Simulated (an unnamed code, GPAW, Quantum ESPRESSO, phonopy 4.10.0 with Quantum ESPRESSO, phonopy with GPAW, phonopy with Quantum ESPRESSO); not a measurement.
## PbS (Galena): phonons from several programs

How far do programs and bases agree on the phonons of PbS (Galena)?

Main program and level: Quantum ESPRESSO 7.5; DFT LDA, scalar-relativistic, plane waves, JTH PAW pseudopotentials (first level).

The database entry behind the starting cell differs from later determinations by our own check (about 0.1 % short), so it need not match the best structure at ambient conditions.

### Step 1. The structure

It takes space group Fm-3m (No. 225, cubic). The conventional cell has a = 5.931 Å, b = 5.931 Å, c = 5.931 Å, α = 90.00°, β = 90.00°, γ = 90.00°. Nearest to Pb lie 6 S at 2.97 Å. Nearest to S lie 6 Pb at 2.97 Å. Farther neighbours and most contacts between anions are not listed.

### Step 2. A first look

A cheap run with smearing and empty bands tells whether the crystal has a gap, which sets the smearing width and the k meshes later on.

This step: DFT LDA, scalar-relativistic, plane waves, PAW; PAW set soft_1 (unnamed code).

Input file input.yaml:

```yaml
crystal:
  lattice:
    - [-2.96575, 0.0, 2.96575]
    - [0.0, 2.96575, 2.96575]
    - [-2.96575, 2.96575, 0.0]
  atoms:
    - { symbol: Pb, position: [0.0, 0.0, 0.0] }
    - { symbol: S, position: [0.5, 0.5, 0.5] }
kpoints:
  mp_grid: { grid: [6, 6, 6] }
hamiltonian:
  xc: lda
  pseudopotentials: { kind: paw, paw: { folder: soft_1 }, xc_functional: pbe }
scf:
  occupations: { method: gaussian, width: 0.1 }
output:
  forces: true
  stress: true
  eigenvalues: true
```

Started as:

```bash
$ dft run input.yaml --threads 8 --pin off --max-ram 17408MiB --backend cpu --events-out ev --progress --plain --runs-dir out
```

Numbers of over 12 decimals in the logs are rounded to 6 here.

The log of the run:

```text
Engine: dft, aarch64-unknown-linux-gnu
Pseudopotentials: kind: paw
Pseudopotential: Pb, paw, valence charge 14, recommended cutoff 420 eV (normal), soft_1/Pb.paw
Pseudopotential: S, paw, valence charge 6, recommended cutoff 420 eV (normal), soft_1/S.paw
Functional definition: SPW92
  exchange = slater_x
  correlation = pw_c
Crystal: 2 atoms, lattice volume = 52.172 Å³
Basis set: ecut = 420 eV, 965 PW (Γ)
Bands: 14, of which v1, the nominal top of the filled ones, is band 10 counted from 1 (9 counted from 0)
Symmetry: 48 space group operations
Space group: Fm-3m (ITA 225), of the structure as read, at distance tolerance 3.7e-5 Å
k-points: 16 of 216
Non-local potential: Pb, projectors of the file, l = 0: 2, l = 1: 2, l = 2: 2, l = 3: 1
Non-local potential: S, projectors of the file, l = 0: 2, l = 1: 2, l = 2: 1
PAW form: soft (Blöchl's): semilocal exchange-correlation on the pseudo side does not see the compensation charge
[...]
E_ewald      = -1513.356403
  E_core_change = 0.075574  (= ΣΔE_core)
  E_smearing   = -0.000499  (= −TS)
  E_closure    = 0.000000  (closes the sum)
  Σ components = -12474.726985   (vs F -12474.726985, Δ=0.00e0)
--- Forces (eV/Å), atoms counted from 1 ---
  atom   1  Pb     0.00000000     0.00000000    -0.00000000
  atom   2  S     -0.00000000    -0.00000000     0.00000000
  max |Σ_I F_I| component: 7.00e-30 eV/Å
--- Stress (GPa, compression-positive) ---
       -2.633136       0.000000       0.000000
       -0.000000      -2.633136       0.000000
       -0.000000       0.000000      -2.633136
  P = ⅓ Tr σ = -2.6331 GPa (-26.331 kbar)
--- Band table (eV; the first three rows and the last of 16) ---
  k-point 0: bands = [... 6 lower, 2.1076, 6.0962, 6.0962, 6.0962, 13.3199, 13.3199, 13.3199, 14.8823]
  k-point 1: bands = [... 6 lower, 1.3699, 6.1718, 6.1718, 6.6210, 11.5280, 12.1413, 12.1413, 14.7867]
  k-point 2: bands = [... 6 lower, 0.0212, 6.3688, 6.3688, 7.4733, 9.5959, 10.6841, 10.6841, 15.4653]
  k-point 15: bands = [... 6 lower, 0.3236, 3.3767, 4.2534, 6.4386, 11.2930, 12.3997, 13.2454, 14.9965]
[key lines of the parts left out:]
SCF converged after 6 iterations
Free energy (F): -12474.726985 eV
Fermi energy:    8.342209 eV
```

Run time: 0.35 s. Hardware: 8 threads of Arm Neoverse V1, shared host; peak memory 0.3 GiB; 1.2 s of CPU time.

Numbers from this step:

| Item | Value |
| --- | --- |
| pressure | -2.633 GPa |
| volume per atom | 26.09 Å³ |
| gap on the k-mesh | 0.2394 eV |

A gap of 0.24 eV on this mesh is too small to trust, so smearing is kept; the start stands at -2.6 GPa.

### Step 3. The level's own cell, Quantum ESPRESSO LDA

A level has its own equilibrium cell, which is sought here; levels that aren't relaxed below take the first one's cell. Plane waves with JTH PAW potentials: the basis doesn't move with the atoms and converges with the cutoff.

This step: DFT LDA, scalar-relativistic, plane waves, JTH PAW pseudopotentials (Quantum ESPRESSO 7.5).

Input file relax.py:

```python
import os
import numpy as np
from ase.io import read, write
from ase.calculators.espresso import Espresso, EspressoProfile
from ase.constraints import FixSymmetry
from ase.optimize import BFGS
from ase.filters import FrechetCellFilter

def calculator(label):
    return Espresso(profile=EspressoProfile(command='mpirun -n 8 pw.x -nk 8', pseudo_dir=os.path.abspath('pseudo')), directory=label,
                    pseudopotentials={'Pb': 'Pb.upf', 'S': 'S.upf'}, kpts=(10, 10, 10),
                    input_data=dict(ecutwfc=54.0, ecutrho=270.0, occupations='smearing', smearing='fd', degauss=0.00735, conv_thr=1e-10,
                                    mixing_beta=0.7, electron_maxstep=200, tprnfor=True, tstress=True))

atoms = read('POSCAR')
atoms.set_constraint(FixSymmetry(atoms, symprec=1e-3))
atoms.calc = calculator('relax')
opt = BFGS(FrechetCellFilter(atoms), trajectory='relax.traj')
if not opt.run(fmax=0.002, steps=80):
    raise RuntimeError('relaxation not converged')
print('cell', atoms.cell.cellpar().round(4), 'volume per atom', round(atoms.get_volume() / len(atoms), 4))
```

Input file POSCAR:

```
Pb S 
 1.0000000000000000
    -2.9657499999999999    0.0000000000000000    2.9657499999999999
     0.0000000000000000    2.9657499999999999    2.9657499999999999
    -2.9657499999999999    2.9657499999999999    0.0000000000000000
 Pb  S  
   1   1
Direct
 -0.0000000000000000  0.0000000000000000 -0.0000000000000000
  0.5000000000000000  0.5000000000000000  0.5000000000000000
```

Started as:

```bash
$ python relax.py
```

The log of the run:

```text
[clock times left out]
Step          Energy          fmax
BFGS:    0   -12410.197656        0.456719
BFGS:    1   -12410.204853        0.366342
BFGS:    2   -12410.215319        0.020060
BFGS:    3   -12410.215485        0.001782
cell [ 4.1285  4.1285  4.1285 60.     60.     60.    ] volume per atom 24.8782
```

Step by step:

| step | energy less that of the first step (eV) | volume (Å³) |
| --- | --- | --- |
| 1 | 0.0000 | 52.17 |
| 2 | -0.0072 | 51.66 |
| 3 | -0.0177 | 49.65 |
| 4 | -0.0178 | 49.76 |

| conventional cell, symmetrised | before | after | change |
| --- | --- | --- | --- |
| a (Å) | 5.931 | 5.839 | -1.6 % |
| b (Å) | 5.931 | 5.839 | -1.6 % |
| c (Å) | 5.931 | 5.839 | -1.6 % |
| volume (Å³/atom) | 26.09 | 24.88 | -4.6 % |

Final coordinates:

```
Pb S
1.0
    -2.91926    0.00000    2.91926
     0.00000    2.91926    2.91926
    -2.91926    2.91926    0.00000
Pb S
1 1
Cartesian
  0.0000 0.0000 0.0000
  -2.9193 2.9193 2.9193
```

Worked out from the results:

```yaml
volume_per_atom: 24.88 Å³
```

The cutoff is raised for this step, since the stress converges more slowly than the forces and a low one would shrink the cell.

### Step 4. Displaced cells, Quantum ESPRESSO LDA (own cell)

Moving one atom of a 2×2×2 supercell by 0.02 Å and reading all forces gives a row of force constants; symmetry keeps the number of cells small.

Input file forces.py:

```python
import os
import numpy as np
from ase.io import read, write
from ase.calculators.espresso import Espresso, EspressoProfile
from glob import glob

def calculator(label):
    return Espresso(profile=EspressoProfile(command='mpirun -n 8 pw.x -nk 8', pseudo_dir=os.path.abspath('pseudo')), directory=label,
                    pseudopotentials={'Pb': 'Pb.upf', 'S': 'S.upf'}, kpts=(4, 4, 4),
                    input_data=dict(ecutwfc=40.0, ecutrho=200.0, occupations='smearing', smearing='fd', degauss=0.00735, conv_thr=1e-10,
                                    mixing_beta=0.7, electron_maxstep=200, tprnfor=True, tstress=False))

forces = []
for name in sorted(glob('POSCAR-*')):
    atoms = read(name, format='vasp')
    atoms.calc = calculator(name.replace('POSCAR', 'disp'))
    forces.append(atoms.get_forces())
    print(name, 'energy', round(atoms.get_potential_energy(), 6), 'eV  largest force', round(float(abs(forces[-1]).max()), 5), 'eV/A', flush=True)
np.save('forces.npy', np.array(forces))
```

Input file POSCAR:

```
Pb S 
 1.0000000000000000
    -2.9192612000000011    0.0000000000000000    2.9192612000000016
     0.0000000000000000    2.9192612000000007    2.9192612000000016
    -2.9192612000000011    2.9192612000000007    0.0000000000000000
 Pb  S  
   1   1
Direct
  0.0000000000000000  0.0000000000000000  0.0000000000000000
  0.5000000000000000  0.4999999999999999  0.5000000000000000
```

Input file displace.py:

```python
import phonopy
from phonopy.interface.calculator import read_crystal_structure, write_supercells_with_displacements

cell, info = read_crystal_structure('POSCAR', interface_mode='vasp')
ph = phonopy.Phonopy(cell, supercell_matrix=[2, 2, 2], primitive_matrix='P')
ph.generate_displacements(distance=0.02)
write_supercells_with_displacements('vasp', ph.supercell, ph.supercells_with_displacements)
ph.save('phonopy_disp.yaml')
print(len(ph.supercells_with_displacements), 'displaced supercells of', len(ph.supercell), 'atoms')
```

Started as:

```bash
$ python displace.py
$ python forces.py
```

The log of the run:

```text
POSCAR-001 energy -99281.55976 eV  largest force 0.04591 eV/A
POSCAR-002 energy -99281.559716 eV  largest force 0.04905 eV/A
```

The largest force components lie between 0.046 and 0.049 eV/Å. The forces are taken at 40 Ry, well under the cutoff of the relaxation, so they carry a larger basis error.

### Step 5. Force constants by phonopy, Quantum ESPRESSO LDA (own cell)

Forces over shifts give the constants, symmetry fills in the rest, and the drift of the forces is removed so that the acoustic modes vanish at Γ. Only wavevectors that fit the supercell are exact.

Input file phonons.py:

```python
import numpy as np
import phonopy

ph = phonopy.load('phonopy_disp.yaml', produce_fc=False, is_nac=False)
f = np.load('forces.npy')
ph.forces = f - f.mean(axis=1, keepdims=True)
ph.produce_force_constants()
ph.symmetrize_force_constants()
ph.run_mesh([2, 2, 2], is_gamma_center=True)
for q, w, x in zip(ph.mesh.qpoints, ph.mesh.weights, ph.mesh.frequencies):
    print('q', np.round(q, 4), 'weight', w, 'THz', np.round(x, 3))
ph.run_mesh([15, 15, 15], is_gamma_center=True)
ph.run_thermal_properties(temperatures=[100, 300], cutoff_frequency=0.05)
for t, F, S, C in zip(*ph.thermal_properties.thermal_properties):
    print(f'T {t:.0f} K  F {F:.3f} kJ/mol  S {S:.3f} J/K/mol  Cv {C:.3f} J/K/mol')
```

Started as:

```bash
$ python phonons.py
```

The log of the run:

```text
q [0. 0. 0.] weight 1 THz [0.    0.    0.    2.371 2.371 2.371]
q [-0.5  0.   0. ] weight 4 THz [1.704 1.704 3.273 6.188 6.188 7.178]
q [-0.5 -0.5  0. ] weight 3 THz [1.278 1.278 1.899 3.472 3.472 3.559]
T 100 K  F 2.535 kJ/mol  S 37.789 J/K/mol  Cv 38.743 J/K/mol
T 300 K  F -10.671 kJ/mol  S 87.041 J/K/mol  Cv 48.321 J/K/mol
```

Numbers from this step:

```
share of modes beyond 3i cm⁻¹ on the dense interpolated mesh       : 0
mean frequency                                                     : 116.2 cm⁻¹
Debye temperature (second moment)                                  : 241 K
logarithmic mean frequency                                         : 100.6 cm⁻¹
lowest frequency on the path                                       : 0 cm⁻¹
highest optical zone-centre mode (no LO-TO term)                   : 79.08 cm⁻¹
lowest optical zone-centre mode                                    : 79.08 cm⁻¹
lowest mode on the q mesh (acoustic ones at the zone centre apart) : 42.64 cm⁻¹
zero-point energy per atom                                         : 21.6 meV
heat capacity at 300 K                                             : 24.16 J/(mol atoms K)
vibrational entropy at 300 K                                       : 43.54 J/(mol atoms K)
```

No LO-TO term; unit eigenvectors of the mass-weighted matrix. Modes at Γ, with each element's share of the kinetic energy:

| mode | frequency (cm⁻¹) | symmetry | Pb % | S % |
| --- | --- | --- | --- | --- |
| 1 | 0.0 | T1u | 87 | 13 |
| 2 | 0.0 | T1u | 87 | 13 |
| 3 | 0.0 | T1u | 87 | 13 |
| 4 | 79.1 | T1u | 13 | 87 |
| 5 | 79.1 | T1u | 13 | 87 |
| 6 | 79.1 | T1u | 13 | 87 |

Displacements in mode 5 (79.1 cm⁻¹), the largest set to 1:
```
Pb1 -0.15  0.00  0.00
S2   1.00  0.00  0.00
```

Frequencies (cm⁻¹) at each irreducible wavevector; negative means imaginary. Frequencies by wavevector:

| q (fractions) | star | mode 1 | mode 2 | mode 3 | mode 4 | mode 5 | mode 6 |
| --- | --- | --- | --- | --- | --- | --- | --- |
| 0 0 0 | 1 | 0 | 0 | 0 | 79.08 | 79.08 | 79.08 |
| -0.5 0 0 | 4 | 56.83 | 56.83 | 109.2 | 206.4 | 206.4 | 239.4 |
| -0.5 -0.5 0 | 3 | 42.64 | 42.64 | 63.34 | 115.8 | 115.8 | 118.7 |

Phonopy, no LO-TO term. The phonon branches at the labelled points (cm⁻¹):

| point | branch 1 | branch 2 | branch 3 | branch 4 | branch 5 | branch 6 |
| --- | --- | --- | --- | --- | --- | --- |
| Γ | 0 | 0 | 0 | 79 | 79 | 79 |
| halfway | 51 | 51 | 60 | 147 | 147 | 148 |
| X | 43 | 43 | 63 | 116 | 116 | 119 |
| halfway | 45 | 54 | 65 | 127 | 132 | 132 |
| U | 47 | 69 | 72 | 150 | 160 | 166 |
| jump to K | 47 | 69 | 72 | 150 | 160 | 166 |
| halfway | 40 | 61 | 81 | 161 | 174 | 186 |
| Γ | 0 | 0 | 0 | 79 | 79 | 79 |
| halfway | 44 | 44 | 79 | 155 | 155 | 177 |
| L | 57 | 57 | 109 | 206 | 206 | 239 |
| halfway | 52 | 62 | 94 | 180 | 185 | 207 |
| W | 60 | 66 | 66 | 158 | 160 | 160 |
| halfway | 53 | 54 | 66 | 138 | 139 | 141 |
| X | 43 | 43 | 63 | 116 | 116 | 119 |

The phonon branches as a text plot (rows in cm⁻¹):

```
    234 |                                       *****
    224 |                                      *
    214 |                                     *      *
    204 |                    **                 ***** *
    195 |                   *  *             * *    **
    185 |                 *******             *      ***
    175 |                 *******           **         ***
    165 |                ***    **                     *****
    155 |                *       *         **            ****
    145 |     ****      **       **                          *
    135 |         *     *         *       **                  *
    125 |    *     ** **           *      *                    *
    115 |   *       ***            *     *                      *
    105 |                           *    *     ******
     95 |  *                        *   *     *      **
     85 | *                 *****    **      *         *
     75 |*                ****   *     *    *           **
     65 |      ***********    *** *        *         ************
     55 |     ****     **        * *      *   ************ ****
     45 |   ***   **************  *      *  **                 **
     35 |  **                   *****   * **
     25 |  *                       **   **
     15 | *                          **
      5 |*                             *
         Γ           X  U|K            Γ         L        W     X
```

The phonon density of states has structure finer than the step of the table below, so its rows give means over 10 cm⁻¹, whole bins alone (the curve runs from -10 to 256 cm⁻¹). Peaks (cm⁻¹: height): Pb 50.2: 0.116; S 170.5: 0.0558, 180.5: 0.0527.

Phonopy on the run's constants, 17x17x17 mesh, Gaussian sigma 2.0 cm-1. Table of phonon density of states by wavenumber; means over each step; values in 1/cm⁻¹/cell:

| wavenumber (cm⁻¹) | Pb | S |
| --- | --- | --- |
| 0 | 5.3e-5 | 6.7e-6 |
| 10 | 1.5e-4 | 1.6e-5 |
| 20 | 0.00115 | 9.0e-5 |
| 30 | 0.00470 | 1.4e-4 |
| 40 | 0.0236 | 2.5e-4 |
| 50 | 0.0953 | 5.7e-4 |
| 60 | 0.0652 | 2.7e-4 |
| 70 | 0.0408 | 1.6e-4 |
| 80 | 0.0273 | 2.5e-4 |
| 90 | 0.0252 | 8.4e-4 |
| 100 | 0.0128 | 0.00169 |
| 110 | 0.00248 | 0.00198 |
| 120 | 1.6e-4 | 0.00597 |
| 130 | 2.0e-4 | 0.0116 |
| 140 | 2.3e-4 | 0.0200 |
| 150 | 2.6e-4 | 0.0339 |
| 160 | 2.1e-4 | 0.0457 |
| 170 | 1.5e-4 | 0.0505 |
| 180 | 9.8e-5 | 0.0462 |
| 190 | 4.9e-5 | 0.0356 |
| 200 | 1.8e-5 | 0.0229 |
| 210 | 8.1e-6 | 0.0106 |
| 220 | 0 | 0.00623 |
| 230 | 0 | 0.00367 |
| 240 | 0 | 7.9e-4 |
| 250 | 0 | 3.5e-7 |

Harmonic thermodynamic functions per atom, summed by phonopy over a mesh off the zone centre; melting is ignored. Thermodynamic functions:

| T (K) | F_vib (meV/atom) | S (J/mol-atom/K) | C_V (J/mol-atom/K) |
| --- | --- | --- | --- |
| 0 | 21.6 | 0 | 0 |
| 50 | 20.18 | 7.918 | 11.99 |
| 100 | 13.13 | 18.91 | 19.38 |
| 200 | -14.9 | 33.9 | 23.26 |
| 300 | -55.34 | 43.54 | 24.16 |
| 400 | -104.2 | 50.54 | 24.5 |
| 500 | -159.6 | 56.03 | 24.66 |
| 600 | -220.1 | 60.53 | 24.74 |
| 700 | -284.8 | 64.35 | 24.8 |
| 800 | -353.3 | 67.66 | 24.83 |
| 900 | -424.9 | 70.59 | 24.85 |
| 1000 | -499.5 | 73.21 | 24.87 |

The lowest mode on the 2×2×2 mesh, acoustic ones at Γ apart, lies at 43 cm⁻¹.

### Step 6. The level's own cell, GPAW LDA

A level has its own equilibrium cell, which is sought here; levels that aren't relaxed below take the first one's cell. Plane waves don't move with the atoms and converge with the cutoff; the PAW setups add fixed atomic parts.

This step: DFT LDA, scalar-relativistic, plane waves, GPAW PAW setups (GPAW 26.7.0).

Input file relax.py:

```python
import os
import numpy as np
from ase.io import read, write
from gpaw import GPAW, PW, FermiDirac
from ase.constraints import FixSymmetry
from ase.optimize import BFGS
from ase.filters import FrechetCellFilter

def calculator(label):
    return GPAW(mode=PW(650), xc='LDA', kpts={'size': (10, 10, 10), 'gamma': True}, occupations=FermiDirac(0.1),
                convergence={'forces': 1e-4, 'density': 1e-7}, maxiter=200, txt=label + '.txt')

atoms = read('POSCAR')
atoms.set_constraint(FixSymmetry(atoms, symprec=1e-3))
atoms.calc = calculator('relax')
opt = BFGS(FrechetCellFilter(atoms), trajectory='relax.traj')
if not opt.run(fmax=0.002, steps=80):
    raise RuntimeError('relaxation not converged')
print('cell', atoms.cell.cellpar().round(4), 'volume per atom', round(atoms.get_volume() / len(atoms), 4))
```

POSCAR is that of step 4.

Started as:

```bash
$ mpirun -n 8 gpaw python relax.py
```

The log of the run:

```text
[clock times left out]
Step          Energy          fmax
BFGS:    0      -10.260204        0.008406
BFGS:    1      -10.260202        0.006594
BFGS:    2      -10.260193        0.000013
cell [ 4.1273  4.1273  4.1273 60.     60.     60.    ] volume per atom 24.8574
cell [ 4.1273  4.1273  4.1273 60.     60.     60.    ] volume per atom 24.8574
cell [ 4.1273  4.1273  4.1273 60.     60.     60.    ] volume per atom 24.8574
cell [ 4.1273  4.1273  4.1273 60.     60.     60.    ] volume per atom 24.8574
cell [ 4.1273  4.1273  4.1273 60.     60.     60.    ] volume per atom 24.8574
cell [ 4.1273  4.1273  4.1273 60.     60.     60.    ] volume per atom 24.8574
cell [ 4.1273  4.1273  4.1273 60.     60.     60.    ] volume per atom 24.8574
cell [ 4.1273  4.1273  4.1273 60.     60.     60.    ] volume per atom 24.8574
```

Little changed from the start: no atom moved by 0.005 Å and no cell edge by 0.1 %.

Worked out from the results:

```
volume per atom : 24.86 Å³
```

Its volume is 0.1 % below that of the first level. The cutoff is raised for this step, since the stress converges more slowly than the forces and a low one would shrink the cell.

### Step 7. Forces on displaced supercells, GPAW LDA (own cell)

Input file forces.py:

```python
import os
import numpy as np
from ase.io import read, write
from gpaw import GPAW, PW, FermiDirac
from glob import glob
from ase.parallel import parprint, world

def calculator(label):
    return GPAW(mode=PW(500), xc='LDA', kpts={'size': (4, 4, 4), 'gamma': True}, occupations=FermiDirac(0.1),
                convergence={'forces': 1e-4, 'density': 1e-7}, maxiter=200, txt=label + '.txt')

forces = []
for name in sorted(glob('POSCAR-*')):
    atoms = read(name, format='vasp')
    atoms.calc = calculator(name.replace('POSCAR', 'disp'))
    forces.append(atoms.get_forces())
    parprint(name, 'energy', round(atoms.get_potential_energy(), 6), 'eV  largest force', round(float(abs(forces[-1]).max()), 5), 'eV/A', flush=True)
if world.rank == 0:
    np.save('forces.npy', np.array(forces))
```

Input file POSCAR:

```
Pb S 
 1.0000000000000000
    -2.9184479999999988    0.0000000000000000    2.9184479999999993
     0.0000000000000000    2.9184479999999997    2.9184479999999997
    -2.9184479999999988    2.9184479999999997    0.0000000000000000
 Pb  S  
   1   1
Direct
  0.0000000000000000  0.0000000000000000 -0.0000000000000000
  0.5000000000000000  0.5000000000000001  0.4999999999999999
```

displace.py is that of step 4.

Started as:

```bash
$ python displace.py
$ mpirun -n 8 gpaw python forces.py
```

The log of the run:

```text
POSCAR-001 energy -82.002915 eV  largest force 0.04465 eV/A
POSCAR-002 energy -82.002878 eV  largest force 0.04771 eV/A
```

Worked out from the results:

| Quantity | Value |
| --- | --- |
| net force left over, by displaced cell | 0, 1.00e-5 eV/Å |

The largest force components lie between 0.045 and 0.048 eV/Å.

(Continued in part 2 of 3.)

[Host names and launcher messages were left out of these logs when they were recorded.]

[Logs are printed without paths, hosts, clocks, repeated set-up lines and the standing remarks that a program may print on its own settings, such as how far it seeks lower states.]

[Hosts, paths, dates, database ids (printed as entryN), source tags and the programs' standing remarks are cut or masked in the printed files.]
